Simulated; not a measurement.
# Bands, cutoff and cost in G0W0 for WO3 (P4/nmm), part 2 of 2

How do accuracy and time trade against each other in G0W0 on WO3 (P4/nmm)?

G0W0 on LDA, plane waves, PAW. Known limits of the many-body steps: not at the basis limit; no spin-orbit coupling; coarse k mesh.

So far. Step 4 (1114 empty bands, screening to 270 eV): Against the run with 4×4×6 mesh, 658 empty bands, screening to 190 eV, hard PAW files, the gap moves by +0.05 eV.

The database entry behind the starting cell lists a temperature of 1200 K, so it need not match the best structure at ambient conditions.

## Step 5: 1861 empty bands, screening to 380 eV

input.yaml

```yaml
crystal:
  lattice:
    - [5.3031, 0.0, 0.0]
    - [0.0, 5.3031, 0.0]
    - [0.0, 0.0, 3.9348]
  atoms:
    - { symbol: W, position: [0.5, 0.0, 0.9353061385] }
    - { symbol: W, position: [0.0, 0.5, 0.0646938615] }
    - { symbol: O, position: [0.25, 0.75, 0.0] }
    - { symbol: O, position: [0.75, 0.75, 0.0] }
    - { symbol: O, position: [0.75, 0.25, 0.0] }
    - { symbol: O, position: [0.25, 0.25, 0.0] }
    - { symbol: O, position: [0.5, 0.0, 0.4904064853] }
    - { symbol: O, position: [0.0, 0.5, 0.5095935147] }
kpoints:
  mp_grid: { grid: [4, 4, 6] }
hamiltonian:
  xc: lda
  pseudopotentials: { kind: paw, source: dft }
scf:
  occupations: { method: fixed }
gw:
  n_empty_bands: 1861
  ecut_chi: 380
  qp_bands: [v2, c2]
  qp_kpoints: band_edges
  screening: { model: contour_deformation }
```

Launch:

```sh
dft run input.yaml --threads 4 --pin off --max-ram 138240MiB --backend cuda --events-out ev --progress --plain --runs-dir out --devices 1 --max-vram 26GiB
```

Numbers of over 12 decimals in the logs are rounded to 6 here.

The program printed:

```text
GPUs: using 1 of 1 available (devices: 1).
[...]
GPU FFT provider: cuFFT
GPU libraries: cuBLAS 13.8.2, cuFFT 12.4.0, cuSOLVER 12.3.4
Crystal: 8 atoms, lattice volume = 110.658 Å³
Basis set: ecut = 930 eV, 7099 PW (Γ)
Bands: 56, of which v1, the nominal top of the filled ones, is band 46 counted from 1 (45 counted from 0)
Symmetry: 16 space group operations
[...]
k-points: 24 of 96
[...]
1    48      9.3640   -16.2044    -4.4253   -21.2101  0.7474     9.9523     9.9443  root
[...]
23    45      6.9270   -26.2244     4.0739   -21.4865  0.6913     6.2487     6.2630  root
    23    46      6.9270   -26.2244     4.0739   -21.4865  0.6913     6.2487     6.2630  root
    23    47     11.1204   -17.1800    -5.1345   -22.9238  0.7124    11.7428    11.7295  root
    23    48     11.1204   -17.1800    -5.1345   -22.9238  0.7124    11.7428    11.7295  root
[key lines of the parts left out:]
SCF converged after 11 iterations
Free energy (F): -38583.713990 eV
Fermi energy:    7.247987 eV
```

Run time: 11 min. Hardware: 1 × NVIDIA H100 80GB HBM3 (shared by 3 runs) with 4 threads of AMD EPYC 7R13 (Zen 3), shared host; peak memory 23 GiB; 22 min of CPU time.

Numbers from this step:

```
bands summed                                 : 1907
RPA ε∞ on this mesh (eigenvalues)            : 4.696, 9.303, 9.303
plane waves in the screening matrix          : 1881
G0W0 gap on the mesh                         : 1.627 eV
k of the valence top                         : 0, 0, -0.5
k of the conduction bottom                   : 0, 0, 0
starting gap on the mesh                     : 0.5241 eV
least direct G0W0 gap on the computed points : 1.634 eV
```

Against the run with 4×4×6 mesh, 1114 empty bands, screening to 270 eV, hard PAW files, the gap moves by +0.04 eV.

## Step 6: Changing the k mesh: 6×6×8 mesh, 289 empty bands, screening to 110 eV, hard PAW files

Only the mesh changes. It samples the long-range screening, which converges on its own terms. Bands and cutoff differ from the step before, so it is read against an earlier run that matches them.

input.yaml: that of step 5 with these lines changed.

```diff
@@ -15,3 +15,3 @@
 kpoints:
-  mp_grid: { grid: [4, 4, 6] }
+  mp_grid: { grid: [6, 6, 8] }
 hamiltonian:
@@ -22,4 +22,4 @@
 gw:
-  n_empty_bands: 1861
-  ecut_chi: 380
+  n_empty_bands: 289
+  ecut_chi: 110.0
   qp_bands: [v2, c2]
```

The program printed:

```text
GPUs: using 1 of 1 available (devices: 1).
[...]
GPU FFT provider: cuFFT
GPU libraries: cuBLAS 13.8.2, cuFFT 12.4.0, cuSOLVER 12.3.4
Crystal: 8 atoms, lattice volume = 110.658 Å³
Basis set: ecut = 930 eV, 7099 PW (Γ)
Bands: 56, of which v1, the nominal top of the filled ones, is band 46 counted from 1 (45 counted from 0)
Symmetry: 16 space group operations
[...]
k-points: 50 of 288
[...]
1    48      9.1003   -16.0086    -3.8789   -20.9542  0.7619    10.1920    10.1670  root
[...]
49    45      6.9257   -26.2233     4.6315   -21.4870  0.7037     6.8206     6.8209  root
    49    46      6.9257   -26.2233     4.6315   -21.4870  0.7037     6.8206     6.8209  root
    49    47     11.1231   -17.1813    -4.5716   -22.9231  0.7204    12.3312    12.2933  root
    49    48     11.1231   -17.1813    -4.5716   -22.9231  0.7204    12.3312    12.2933  root
[key lines of the parts left out:]
SCF converged after 10 iterations
Free energy (F): -38583.723081 eV
Fermi energy:    7.242918 eV
```

Wall time 4.8 min (1 × NVIDIA H100 80GB HBM3 (shared by 3 runs) with 4 threads); peak memory 4.4 GiB.

Numbers from this step:

```
bands summed                                 : 335
RPA ε∞ on this mesh (eigenvalues)            : 4.697, 8.127, 8.127
plane waves in the screening matrix          : 307
G0W0 gap on the mesh                         : 1.503 eV
k of the valence top                         : 0, 0, -0.5
k of the conduction bottom                   : 0, 0, 0
starting gap on the mesh                     : 0.5334 eV
least direct G0W0 gap on the computed points : 1.511 eV
```

Against the run with 4×4×6 mesh, 289 empty bands, screening to 110 eV, hard PAW files, the gap moves by +0.02 eV.

## Step 7: The runs together

Times are wall times on 1 × NVIDIA H100 80GB HBM3 (shared by 3 runs) with 4 threads of AMD EPYC 7R13 (Zen 3), shared host, good to a factor of about two.

```
 mesh     files            frequency  bands summed  cutoff (eV)  start (eV)  G0W0 (eV)     time  host memory (GiB)
4×4×6  hard PAW  contour deformation           335          110       0.524      1.480     58 s                2.6
4×4×6  hard PAW  contour deformation           704          190       0.524      1.537  2.4 min                5.3
4×4×6  hard PAW  contour deformation          1160          270       0.524      1.589  5.6 min                 10
4×4×6  hard PAW  contour deformation          1907          380       0.524      1.627   11 min                 23
6×6×8  hard PAW  contour deformation           335          110       0.533      1.503  4.8 min                4.4
```

The parts of the quasiparticle energy at the two band edges (eV; QP = start + Σx + Σc − Vxc):

```
       run               edge  start      Σx     Σc     Vxc     Z    QP
 335 bands        valence top   7.25  -26.39   4.70  -21.66  0.70  7.22
 335 bands  conduction bottom   7.77  -15.47  -4.08  -20.48  0.77  8.70
 704 bands        valence top   7.25  -26.39   4.41  -21.66  0.69  6.93
 704 bands  conduction bottom   7.77  -15.47  -4.31  -20.48  0.77  8.47
1160 bands        valence top   7.25  -26.39   4.25  -21.66  0.69  6.77
1160 bands  conduction bottom   7.77  -15.47  -4.42  -20.48  0.77  8.36
1907 bands        valence top   7.25  -26.39   4.13  -21.66  0.69  6.65
1907 bands  conduction bottom   7.77  -15.47  -4.50  -20.48  0.77  8.28
```

## Step 8: Results

```
335 bands, 110 eV                   : 1.480 eV
704 bands, 190 eV                   : 1.537 eV
1160 bands, 270 eV                  : 1.589 eV
1907 bands, 380 eV                  : 1.627 eV
estimated limit in bands and cutoff : 1.68 eV
mesh and start                      : 4×4×6, LDA
```

In words: A line in one over the bands through the two highest rungs gives 1.68 eV, +0.06 eV from the top rung; the pair below gives 1.67 eV, in fair agreement. The rungs stand 0.21 eV (335 bands), 0.15 eV (704 bands), 0.10 eV (1160 bands) and 0.06 eV (1907 bands) from it. From 335 to 1907 bands the gap moves by +0.15 eV while the time grows 12-fold. Σc changes by −0.57 eV at the valence top and −0.42 eV at the conduction bottom, so the levels themselves move more than the gap between them. On the 6×6×8 mesh in place of 4×4×6 the gap differs by +0.02 eV, of which +0.01 eV is already in the start. The cheapest rung within 0.1 eV of this estimate is that with 1160 bands (5.6 min). Gaps are over the mesh's points; an edge off the mesh would be missed. The 4×4×6 mesh is coarse for this cell (its supercell is 21 Å along the shortest edge). The RPA ε∞ on it, from the LDA start, is 4.70 and 9.30; such meshes misread the long-range screening, most where the gap is narrow. The many-body steps are scalar-relativistic: spin-orbit coupling is not in them.

[Paths, hosts, dates, memory and timing lines, banners, echoed tables and standing remarks are left out of the program output.]

[Logs are printed without paths, hosts, clocks, repeated set-up lines and the standing remarks that a program may print on its own settings, such as how far it seeks lower states.]

[Runs of the session that timed out or met a known fault of the program may be left out.]

[Cells called generated may have been cut or substituted from an entry of the Crystallography Open Database or the Materials Project.]

[Hosts, paths, dates, database ids (printed as entryN), source tags and the programs' standing remarks are cut or masked in the printed files.]
